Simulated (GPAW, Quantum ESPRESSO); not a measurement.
A computed Ti K-edge spectrum of one site in a crystal of Ru and Ti, with its zero at a photon energy of about 4948.6 eV (raw 4971.3 eV, less 22.7 eV of added terms; LDA puts this hole about 13 eV below PBE, itself good to a few eV). Method: Quantum ESPRESSO XSpectra, LDA, excited-electron core hole (neutral cell) in a small cell, dipole transitions, broadening that rises with energy.

Energy from the energy zero of the input (xe0, at the border of filled and empty states); intensity scaled to a mean of 1 over the first 20 eV:

```
E (eV)  intensity
  -2.0       0.04
  -1.0       0.07
   0.0       0.21
   1.0       0.42
   2.0       0.46
   3.0       0.35
   4.0       0.54
   5.0       0.66
   6.0       0.70
   7.0       0.72
   8.0       0.70
   9.0       0.84
  10.0       1.04
  11.0       1.24
  12.0       1.38
  13.0       1.45
  14.0       1.47
  15.0       1.46
  16.0       1.46
  17.0       1.48
  18.0       1.47
  19.0       1.40
  20.0       1.32
  21.0       1.25
  22.0       1.21
  23.0       1.19
  24.0       1.19
  25.0       1.19
  26.0       1.18
  27.0       1.18
  28.0       1.17
  29.0       1.16
  30.0       1.16
  31.0       1.16
  32.0       1.17
```

What surroundings does the absorber have?

A K edge sees empty p states. The weak features of the first eV are p character mixed into the empty d bands; the main 4p edge lies above them. It is atom 2 of TiRu (Pm-3m), with 8 Ru at 2.66 Å and 6 Ti at 3.07 Å (cube and octahedron, as in bcc, site symmetry m-3m). Its main maxima below 30 eV lie at 1.6 eV (0.48), 6.8 eV (0.73) and 17.3 eV (1.48), with a pre-edge feature at 1.6 eV. A near-edge spectrum doesn't fix the structure by itself; it is matched against candidates. Quadrupole 1s→3d transitions, which feed the pre-edge, are not in the dipole spectrum. The holes are only 6.1 Å apart, so the shape is probably not converged with cell size; no larger cell was run here. The structure is a published determination, not relaxed.

Wall times of the underlying runs (LDA, TiRu, cutoff 52 Ry), on shared hosts:

| program | run | atoms | k-mesh | core hole | hardware | wall time |
| --- | --- | --- | --- | --- | --- | --- |
| Quantum ESPRESSO's pw.x | SCF | 2 | 9×9×9 | – | 4 MPI ranks of Arm Neoverse V1 | 5 s |
| Quantum ESPRESSO's pw.x | SCF | 16 | 4×4×4 | XCH | 4 MPI ranks of Arm Neoverse V1 | 3 min |
| Quantum ESPRESSO's xspectra.x | a stored spectrum broadened anew | 16 | 4×4×4 | XCH | 1 thread of Arm Neoverse V1 | 1.1 s |

Each time is that of one step. Some steps read the files of earlier runs, which need not all be listed here.

[Banner, clock and machine lines of the logs are left out without a mark of their own.]

[Logs are printed without paths, hosts, clocks, repeated set-up lines and the standing remarks that a program may print on its own settings, such as how far it seeks lower states.]

[Hosts, paths, dates, database ids (printed as entryN), source tags and the programs' standing remarks are cut or masked in the printed files.]

[Lists of maxima count a maximum above −3 eV only where it reaches 4 % of the highest in the window and stands out from its surroundings by 2 % of it (1.5 % where it reaches 55 %); shoulders and weaker maxima are passed over, and of the rest the first, up to two pre-edge ones and the few strongest are named.]

[This study's Quantum ESPRESSO runs used version 7.5.]
